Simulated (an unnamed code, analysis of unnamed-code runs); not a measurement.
## V_Cl in SrClF (P4/nmm), charge +1

One charge state (+1) of a vacancy in SrClF (P4/nmm), run in a cell of 192 host atoms with 1 Cl taken out.

Program: the unnamed code. Level of theory: plane-wave PAW DFT, LDA; relaxation and single points of a defect supercell at fixed charge in a uniform background. Results are calculated unless marked as measured.

## Step 1: The starting structure

The cell holds 191 atoms: 64 Sr, 63 Cl and 64 F. Its edges and angles: a = 17.721 Å, b = 17.721 Å, c = 17.721 Å, α = 126.1°, β = 126.1°, γ = 79.8°. It derives from SrClF (space group P4/nmm). Nearest the centre at fractional (0.411, 0.286, 0.375): Sr7 at 3.00 Å, Sr121 at 3.03 Å, Sr96 at 3.03 Å, Sr3 at 3.03 Å, Sr4 at 3.03 Å, F117 at 3.15 Å, F19 at 3.15 Å, F137 at 3.15 Å. The cell carries charge +1.

Known beforehand: the electronic dielectric constant, (3.08, 3.08, 3.02), and the static one, (7.75, 7.75, 7.61), computed on the host (DFPT, PBEsol, on the LDA cell), and a cell off the functional's own equilibrium shifts the ionic part.

The cell's shortest repeat is 16.1 Å.

## Step 2: Geometry, LDA

Each atom starts 0.08 Å or so off its site in a random direction: a symmetric start keeps its symmetry, and would miss off-centre moves and Jahn–Teller distortions. Forces are taken at the zone centre alone. The cell holds 1 electron fewer than the neutral one, with a uniform background that keeps it neutral on the whole.

The input, qp1.relax_smeared/input.yaml:

```yaml
crystal:
  lattice:
    - [-4.01812319, 4.01812319, 6.79819513]
    - [4.01812319, -4.01812319, 6.79819513]
    - [4.01812319, 4.01812319, -6.79819513]
  atoms:
    - { symbol: Sr, position: [0.14903025, 0.39903025, 0.75] }
    - { symbol: Sr, position: [0.14903025, 0.89903025, 0.25] }
    - { symbol: Sr, position: [0.64903025, 0.39903025, 0.25] }
    - { symbol: Sr, position: [0.64903025, 0.89903025, 0.75] }
    - { symbol: Sr, position: [0.10096975, 0.35096975, 0.25] }
    - { symbol: Sr, position: [0.10096975, 0.85096975, 0.75] }
    - { symbol: Sr, position: [0.60096975, 0.35096975, 0.75] }
    - { symbol: Sr, position: [0.60096975, 0.85096975, 0.25] }
    - { symbol: Cl, position: [0.32194742, 0.07194742, 0.75] }
    - { symbol: Cl, position: [0.32194742, 0.57194742, 0.25] }
    - { symbol: Cl, position: [0.82194742, 0.07194742, 0.25] }
    - { symbol: Cl, position: [0.82194742, 0.57194742, 0.75] }
    - { symbol: Cl, position: [0.42805258, 0.17805258, 0.25] }
    - { symbol: Cl, position: [0.42805258, 0.67805258, 0.75] }
    - { symbol: Cl, position: [0.92805258, 0.17805258, 0.75] }
    - { symbol: Cl, position: [0.92805258, 0.67805258, 0.25] }
    - { symbol: F, position: [0.25, 0.25, 0.5] }
    - { symbol: F, position: [0.25, 0.75, 0.0] }
    - { symbol: F, position: [0.75, 0.25, 0.0] }
    - { symbol: F, position: [0.75, 0.75, 0.5] }
    - { symbol: F, position: [0.0, 0.0, 0.0] }
    - { symbol: F, position: [0.0, 0.5, 0.5] }
    - { symbol: F, position: [0.5, 0.0, 0.5] }
    - { symbol: F, position: [0.5, 0.5, 0.0] }
  supercell: [2, 2, 2]
  defects: [{ vacancy: 11 }]
total_charge: 1
basis:
  ecutwfc: 420
  xc_grid: 2
hamiltonian:
  xc: lda
kpoints:
  mp_grid: { grid: [1, 1, 1] }
scf:
  occupations: { method: fermi_dirac, width: 0.01 }
  max_iter: 80
output:
  forces: true
  charged_corrections: { epsilon: [3.08, 3.08, 3.02], static_epsilon: [7.75, 7.75, 7.61] }
relax:
  f_tol: 0.01
  max_steps: 80
  random_displacement: { amplitude: 0.08, seed: 7 }
checkpoint:
  write: "../qp1.relax_smeared.run"
  compress: false
  write_wavefunctions: true
  write_every: 100000
```

Run with:

```
dft run input.yaml --threads 12 --pin off --max-ram 56524MiB --backend cuda --events-out ev --progress --plain --runs-dir out
```

Numbers of over 12 decimals in the logs are rounded to 6 here.

The program printed:

```text
[... repeated set-up lines and file paths are left out, and long positions are rounded to six places ...]
Engine: dft, aarch64-unknown-linux-gnu
Pseudopotentials: kind: paw
Pseudopotential: Sr, paw, valence charge 10, recommended cutoff 420 eV (normal), Sr.paw
Pseudopotential: Cl, paw, valence charge 7, recommended cutoff 420 eV (normal), Cl.paw
Pseudopotential: F, paw, valence charge 7, recommended cutoff 420 eV (normal), F.paw
Functional definition: SPW92
  exchange = slater_x
  correlation = pw_c
[...]
Crystal: 191 atoms, lattice volume = 3512.288 Å³
Basis set: ecut = 420 eV, 68681 PW (Γ), exchange–correlation on 240×240×240 points (8 copies of the dense FFT grid, shifted against one another)
Bands: 955, of which v1, the nominal top of the filled ones, is band 764 counted from 1 (763 counted from 0)
Symmetry: 1 space group operations
k-points: 1
Non-local potential: Sr, projectors of the file, l = 0: 3, l = 1: 2, l = 2: 2
Non-local potential: Cl, projectors of the file, l = 0: 2, l = 1: 2, l = 2: 2
Non-local potential: F, projectors of the file, l = 0: 2, l = 1: 2, l = 2: 1
PAW form: soft (Blöchl's): semilocal exchange-correlation on the pseudo side does not see the compensation charge
PAW frozen core: Sr, regenerated for the run's functional, and the local potential with it (the file was generated under x = pbe(κ = 0.804, μ = 0.219515), c = pbe(β = 0.066725))
PAW frozen core: Cl, regenerated for the run's functional, and the local potential with it (the file was generated under x = pbe(κ = 0.804, μ = 0.219515), c = pbe(β = 0.066725))
PAW frozen core: F, regenerated for the run's functional, and the local potential with it (the file was generated under x = pbe(κ = 0.804, μ = 0.219515), c = pbe(β = 0.066725))
PAW one-centre angular grid: Sr, 110 points (default); XC on 64 Gauss nodes
PAW one-centre angular grid: Cl, 110 points (default); XC on 64 Gauss nodes
PAW one-centre angular grid: F, 110 points (default); XC on 64 Gauss nodes
Initial density: superposition of atomic densities (neutral atoms scaled as one to the charged cell's electrons: chi_scale 0, normalization atom), corrected by the library's trained network
Initial wavefunctions: pseudopotential atomic-orbital guess
[...]
Functional: x = slater, c = lda
SCF iter   1: F=—  HF=-337480.731359 eV  |F-HF|=—  |Δ(HF+E_count)|=         —  Δρ=1.22e-2  dr2=4.15e0  ethr=1.77e-3  ⟨swp⟩=9.0  Hψ=4929  notcnv=0  defer=157
preconditioner: auto → Resta (q_TF=auto, 2.375 Å⁻¹)  ε∞=3.3  [insulator: Δε(μ)=3.668 eV  Ē_g=15.488 eV  σ=0.010 eV  W_gap=1.00  n_scr=766 (ndim 8)  ℏωp=23.4 eV  f_vac=0.006  D(μ)=0.00/eV (n_scr^D=0)  ε∞_Penn≈3.3]
SCF iter   2: F=—  HF=-337479.705172 eV  |F-HF|=—  |Δ(HF+E_count)|=    1.03e0  Δρ=4.36e-3  dr2=4.15e-1  ethr=2.72e-4  ⟨swp⟩=3.0  Hψ=1808  notcnv=0  defer=184
[...]
SCF iter   8: F=-337479.585188 eV  HF=-337479.585188 eV  |F-HF|=1.30e-8  |Δ(HF+E_count)|=   1.53e-5  Δρ=5.46e-6  dr2=9.30e-7  ethr=1.64e-10  ⟨swp⟩=5.0  Hψ=3145  notcnv=0
SCF 1 converged in 8 iterations: F = -337479.585188 eV  dr2 = 9.30e-7
  greatest PAW one-centre occupation: 0.987 electrons in one spin orbital (limit 2), on the Sr atom at site 72 (counted from 0), in its partial waves of l = 0
relax step   1: F+E_penalty+E_count = -337479.58518773 eV  Δ(F+E_penalty+E_count) = +0.000e0 eV  max|allowed force component| = 1.358e0 eV/Å  Δτ_max = 0.0000 Å  (8 SCF iters, dr2 threshold 2.50e-6 eV, accepted)
[... the SCF cycles and remarks between the steps are left out from here to the last step ...]
relax step   2: F+E_penalty+E_count = -337482.71215160 eV  Δ(F+E_penalty+E_count) = -3.127e0 eV  max|allowed force component| = 5.820e-1 eV/Å  Δτ_max = 0.1948 Å  (6 SCF iters, dr2 threshold 1.00e-4 eV, accepted)
relax step   3: F+E_penalty+E_count = -337483.25570911 eV  Δ(F+E_penalty+E_count) = -5.436e-1 eV  max|allowed force component| = 8.985e-2 eV/Å  Δτ_max = 0.0988 Å  (6 SCF iters, dr2 threshold 2.12e-5 eV, accepted)
relax step   4: F+E_penalty+E_count = -337483.26585898 eV  Δ(F+E_penalty+E_count) = -1.015e-2 eV  max|allowed force component| = 2.667e-2 eV/Å  Δτ_max = 0.0220 Å  (6 SCF iters, dr2 threshold 5.05e-7 eV, accepted)
[...]
SCF 5 converged in 6 iterations: F = -337483.266326 eV  dr2 = 1.02e-8
relax step   5: F+E_penalty+E_count = -337483.26632584 eV  Δ(F+E_penalty+E_count) = -4.669e-4 eV  max|allowed force component| = 4.362e-3 eV/Å  Δτ_max = 0.0081 Å  (6 SCF iters, accepted)
[...]
SCF converged after 6 iterations
[...]
- { symbol: Cl, position: [0.964746, 0.089216, 0.875598] }
    - { symbol: Cl, position: [0.964172, 0.339591, 0.625123] }
    - { symbol: F, position: [0.625068, 0.125378, 0.749830] }
    - { symbol: F, position: [0.617122, 0.370299, 0.496970] }
    - { symbol: F, position: [0.875251, 0.125013, 0.500135] }
    - { symbol: F, position: [0.875479, 0.375232, 0.750400] }
    - { symbol: F, position: [0.500034, 0.000833, 0.499057] }
    - { symbol: F, position: [0.500033, 0.251111, 0.749334] }
    - { symbol: F, position: [0.750342, 8.834577159764538e-5, 0.750041] }
    - { symbol: F, position: [0.752058, 0.249935, 0.500828] }
    - { symbol: Sr, position: [0.574812, 0.699220, 0.375218] }
    - { symbol: Sr, position: [0.574848, 0.948496, 0.124120] }
    - { symbol: Sr, position: [0.825087, 0.700003, 0.125799] }
    - { symbol: Sr, position: [0.825089, 0.949440, 0.375235] }
    - { symbol: Sr, position: [0.550999, 0.675638, 0.125496] }
    - { symbol: Sr, position: [0.551069, 0.925243, 0.375224] }
    - { symbol: Sr, position: [0.800722, 0.675640, 0.375219] }
    - { symbol: Sr, position: [0.800666, 0.925691, 0.125127] }
    - { symbol: Cl, position: [0.660477, 0.535404, 0.375213] }
    - { symbol: Cl, position: [0.661151, 0.786112, 0.125186] }
    - { symbol: Cl, position: [0.911188, 0.536061, 0.125180] }
    - { symbol: Cl, position: [0.911229, 0.786155, 0.375228] }
    - { symbol: Cl, position: [0.714283, 0.589191, 0.125158] }
    - { symbol: Cl, position: [0.714281, 0.839259, 0.375225] }
    - { symbol: Cl, position: [0.964330, 0.589187, 0.375212] }
    - { symbol: Cl, position: [0.964414, 0.839334, 0.125576] }
    - { symbol: F, position: [0.625190, 0.624996, 0.250332] }
    - { symbol: F, position: [0.625361, 0.875445, 6.988063998256133e-5] }
    - { symbol: F, position: [0.875255, 0.625269, 0.000396] }
    - { symbol: F, position: [0.875340, 0.875278, 0.250213] }
    - { symbol: F, position: [0.500353, 0.500006, 0.000247] }
    - { symbol: F, position: [0.500351, 0.750237, 0.250481] }
    - { symbol: F, position: [0.750068, 0.500102, 0.250329] }
    - { symbol: F, position: [0.750340, 0.750167, 0.000391] }
    - { symbol: Sr, position: [0.574846, 0.700882, 0.876504] }
    - { symbol: Sr, position: [0.575042, 0.949952, 0.625244] }
    - { symbol: Sr, position: [0.824281, 0.699211, 0.624697] }
    - { symbol: Sr, position: [0.824984, 0.949936, 0.875192] }
    - { symbol: Sr, position: [0.550233, 0.675276, 0.625328] }
    - { symbol: Sr, position: [0.551251, 0.926188, 0.875224] }
    - { symbol: Sr, position: [0.802606, 0.677532, 0.877465] }
    - { symbol: Sr, position: [0.800709, 0.925356, 0.624942] }
    - { symbol: Cl, position: [0.660880, 0.535795, 0.875458] }
    - { symbol: Cl, position: [0.660728, 0.785052, 0.624604] }
    - { symbol: Cl, position: [0.910135, 0.535664, 0.624610] }
    - { symbol: Cl, position: [0.910880, 0.785805, 0.874358] }
    - { symbol: Cl, position: [0.711352, 0.586277, 0.623183] }
    - { symbol: Cl, position: [0.714259, 0.839084, 0.874727] }
    - { symbol: Cl, position: [0.964171, 0.589201, 0.874734] }
    - { symbol: Cl, position: [0.964330, 0.839258, 0.625284] }
    - { symbol: F, position: [0.626458, 0.626977, 0.752277] }
    - { symbol: F, position: [0.625081, 0.874973, 0.499959] }
    - { symbol: F, position: [0.874948, 0.624989, 0.500102] }
    - { symbol: F, position: [0.875295, 0.874964, 0.750178] }
    - { symbol: F, position: [0.495364, 0.492060, 0.496972] }
    - { symbol: F, position: [0.500291, 0.750390, 0.750384] }
    - { symbol: F, position: [0.752063, 0.501386, 0.752279] }
    - { symbol: F, position: [0.750067, 0.749875, 0.500101] }
```

It took 12 s on 1 × NVIDIA GB200 with 12 threads of Arm Neoverse V2, shared host; peak memory 3.2 GiB.

Relaxation path:

```csv
step,energy less that of the first step (eV),largest force component (eV/Å)
1,0.0000,1.3583
2,-3.1270,0.5820
3,-3.6705,0.0899
4,-3.6807,0.0267
5,-3.6811,0.0044
```

The atoms that moved most (Å, from the sites as typed, ahead of the random displacement, the mean shift of all atoms taken out):

```csv
atom,dx,dy,dz,length
Cl39,-0.113,-0.113,0.082,0.180
Cl14,0.113,-0.113,0.082,0.179
Cl13,-0.113,0.113,0.081,0.179
Cl12,0.113,0.113,0.081,0.179
Sr7,0.000,0.000,-0.172,0.172
F19,0.000,0.052,-0.131,0.141
F137,0.000,-0.052,-0.131,0.141
F117,0.052,0.000,-0.131,0.141
```

The largest force component ends at 0.0044 eV/Å, within the tolerance of 0.01 eV/Å. The energy fell by 3.68 eV, counted from the randomly displaced start.

The atoms nearest to the centre after the run:

```csv
atom,distance (Å)
F19,3.011
F117,3.012
F188,3.014
F137,3.014
Sr3,3.142
Sr4,3.144
Sr96,3.146
Sr121,3.147
Sr7,3.175
```

## Step 3: Single point on the relaxed structure

This run also reports how far each state near the gap is spread.

The input, qp1.point/input.yaml:

```yaml
crystal:
  checkpoint: "../qp1.relax_smeared.run"
  host: checkpoint
total_charge: 1
basis:
  ecutwfc: 420
  xc_grid: 2
hamiltonian:
  xc: lda
kpoints:
  mp_grid: { grid: [1, 1, 1] }
scf:
  occupations: { method: fermi_dirac, width: 0.01 }
  max_iter: 80
output:
  forces: true
  eigenvalues: true
  charged_corrections:
    epsilon: [3.08, 3.08, 3.02]
    static_epsilon: [7.75, 7.75, 7.61]
    defect_position: [0.410974, 0.285974, 0.375]
  eigenstates: { localisation: true }
  populations: true
  band_densities: [{ bands: [v1, v1] }, { bands: [c1, c1] }]
  write_density: true
  write_potential: true
  volumetric_format: npy
checkpoint:
  write: "../qp1.point.run"
  compress: false
  write_wavefunctions: false
  write_every: 100000
```

The program printed:

```text
crystal.checkpoint: the structure is that of <dir>, a `relax` run, at its step 5: its result, under lda at a charge of 1 e; 191 atoms read, 0 with a starting moment; no density is read with it (checkp [...]
[...]
Crystal: 191 atoms, lattice volume = 3512.288 Å³
Basis set: ecut = 420 eV, 68681 PW (Γ), exchange–correlation on 240×240×240 points (8 copies of the dense FFT grid, shifted against one another)
Bands: 955, of which v1, the nominal top of the filled ones, is band 764 counted from 1 (763 counted from 0)
[...]
SCF iter   2: F=—  HF=-337483.382858 eV  |F-HF|=—  |Δ(HF+E_count)|=    1.10e0  Δρ=4.39e-3  dr2=3.76e-1  ethr=2.72e-4  ⟨swp⟩=2.0  Hψ=1804  notcnv=0  defer=186
[...]
SCF iter   7: F=—  HF=-337483.266323 eV  |F-HF|=—  |Δ(HF+E_count)|=   1.11e-5  Δρ=8.22e-6  dr2=3.36e-6  ethr=3.55e-9  ⟨swp⟩=3.0  Hψ=1468  notcnv=0  defer=186
SCF iter   8: F=—  HF=-337483.266326 eV  |F-HF|=—  |Δ(HF+E_count)|=   2.63e-6  Δρ=2.95e-6  dr2=4.52e-7  ethr=2.20e-10  ⟨swp⟩=2.0  Hψ=1503  notcnv=0  defer=186
[...]
SCF 1 converged in 9 iterations: F = -337483.266326 eV  dr2 = 6.34e-8
[...]
SCF converged after 9 iterations
[...]
spilling = 0.009323 (of n_electrons = 1528.000000)
--- Band densities, each state counted as filled ---
[...]
```

The job ended after 7.8 s (1 × NVIDIA GB200 with 12 threads; peak memory 2.4 GiB).

From eigenstates.tsv, first k-point; energies on the run's zero. The participation number counts the atoms that a state is spread over, of 191; bands count from 0.

```csv
spin,band,energy (eV),occupation,participation,largest share on,share
both,758,5.015,2.00,60.9,Cl155,0.03
both,759,5.015,2.00,60.9,Cl155,0.03
both,760,5.026,2.00,30.2,Cl80,0.08
both,761,5.086,2.00,70.8,Cl155,0.04
both,762,5.095,2.00,65.1,Cl38,0.03
both,763,5.095,2.00,65.1,Cl37,0.03
both,764,10.137,0.00,16.8,Sr7,0.08
both,765,10.647,0.00,165.1,Sr101,0.01
both,766,11.440,0.00,172.5,Sr3,0.01
both,767,11.480,0.00,147.2,Sr101,0.01
both,768,11.551,0.00,150.0,Sr1,0.01
```

Under LDA at the zone centre alone, the highest filled state is spread over 65 of 191 atoms, and the lowest empty one, 5.04 eV above it, is spread over 17 of 191 atoms.

From the caveats of place-levels on the LDA run of this state at the zone centre alone, each cut to its opening words:

- charge +1: its only k-point is the zone centre, where a defect's energies can be off by tenths of an eV or more

## Step 4: What came out

- charge: +1
- total moment: none, the run has no spin polarisation
- energy gained in the first finished relaxation of this state as set up: 3.68 eV, from the randomly displaced start
- largest displacement from the ideal sites: 0.18 Å
- atoms nearest to the centre: F 3.01, F 3.01, F 3.01, F 3.01, Sr 3.14, Sr 3.14, Sr 3.15, Sr 3.15, Sr 3.18 Å
- correction by place-levels, image charge and alignment (LDA): 0.10 eV
- highest filled state at the first k-point: spread over 65 of 191 atoms
- lowest empty state at the first k-point: 5.04 eV above it, spread over 17 of 191 atoms

At charge +1 the cell relaxes by 3.68 eV from its start (a figure that depends in part on that start) in its first finished relaxation; after the last one (LDA) atoms stand up to 0.18 Å from the ideal sites; at the first k-point the highest filled state is spread over 65 of 191 atoms and the lowest empty one lies 5.04 eV above it. place-levels (LDA) holds charge +1 at 0 μB, and puts (+1/0) at 4.54 eV above the valence top, with a gap of 5.54 eV. The energy fell by 3.681 eV from the randomly displaced start; against the sites as typed, Cl39 ends farthest off, by 0.18 Å, once the mean shift is taken out. Against a neutral run at the same places, place-levels reads the difference in charge as narrow (1.71 Å where it is widest against the cell, wide from 1.97 Å); the carrier so read can be that of either run. Limits: LDA makes the gap too small and tends to spread out bound carriers.

[Logs are printed without paths, hosts, clocks, repeated set-up lines and the standing remarks that a program may print on its own settings, such as how far it seeks lower states.]

[Hosts, paths, dates, database ids (printed as entryN), source tags and the programs' standing remarks are cut or masked in the printed files.]

[A defect's name tells the site on which it was built; relaxed atoms can leave that site.]

[For some hosts the program warned that the k-mesh of the response run may be too coarse for force constants and the static dielectric constant; such warnings are not shown here.]
